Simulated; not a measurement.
Computed results, one entry a study.

```json
{"subject": "Effective band structure of Ti3Sn", "lattice_ang": [[2.8664, -5.2485, 0.0], [2.8664, 5.2485, 0.0], [0.0, 0.0, 4.7414]], "atoms": [["Sn", 0.3327, 0.6673, 0.75], ["Sn", 0.6673, 0.3327, 0.25], ["Ti", 0.6856, 0.832, 0.25], ["Ti", 0.832, 0.6856, 0.75], ["Ti", 0.3144, 0.168, 0.75], ["Ti", 0.168, 0.3144, 0.25], ["Ti", 0.8209, 0.1791, 0.75], ["Ti", 0.1791, 0.8209, 0.25]], "method": "DFT, r2SCAN, plane-wave PAW, default files, scalar-relativistic", "program": "unnamed code", "settings": "cutoff 500 eV, 8×8×8 k-mesh, Fermi-Dirac occupations, smearing width 0.05 eV, photon energies (21.2, 40.8, 1486.7, 2150, 8047.8) eV, gaussian fwhm 0.45 eV, lorentzian fwhm at zero 0.1 eV, lorentzian slope 0.08 eV per eV, sample temperature 300 K, light linear, analyser angle 30 deg from the beam (unpolarised) or the polarisation (linear), emission gaussian fwhm 0.8 eV, DOS k mesh 10×10×10, DOS method tetrahedron, spectral half width 0.1 eV, supercell matrix ([0, -2, 0], [2, 2, 0], [0, 0, 1]), paw", "cost": "1 run, 62 s in all on 4 threads of Intel Xeon Platinum 8488C (Sapphire Rapids), shared host (the runs of this entry)", "notes": "At 1486.7 eV the valence spectrum has its highest listed peaks within 13 eV at 0.7 eV (Ti 3d), 2.2 eV (Sn 5p), 4.2 eV (Sn 5p) and 8.3 eV (Sn 5s), and the deeper Sn 4d line at 21.7 eV is higher still (without the spin–orbit splitting that a measurement shows). Spin–orbit coupling is left out, which matters for the heavy atoms here.", "results": {"least_gap_of_the_main_run_on_its_meshes_and_path": "under 0.05 eV or none", "weight_of_the_stored_levels_near_the_edges_6_ev_each_way_at_most_held_by_levels_of_under_half_a_state": "67 %, in 15.1 levels a point", "strongest_listed_peak_within_13_ev_of_the_zero_at_1486p7_ev": "2.2 eV binding, mostly Sn 5p", "strongest_listed_peak_within_13_ev_of_the_zero_at_21p2_ev": "0.7 eV binding, mostly Ti 3d", "ti_3d_centre_of_the_filled_part": "-1.59 eV (3.0 states an atom)"}}
```

[Logs are printed without paths, hosts, clocks, repeated set-up lines and the standing remarks that a program may print on its own settings, such as how far it seeks lower states.]

[Hosts, paths, dates, database ids (printed as entryN), source tags and the programs' standing remarks are cut or masked in the printed files.]

[Maps of the electrostatic potential energy from the program leave out the sawtooth potential of an applied field or a dipole correction, so their vacuum need not be flat; work functions include it.]
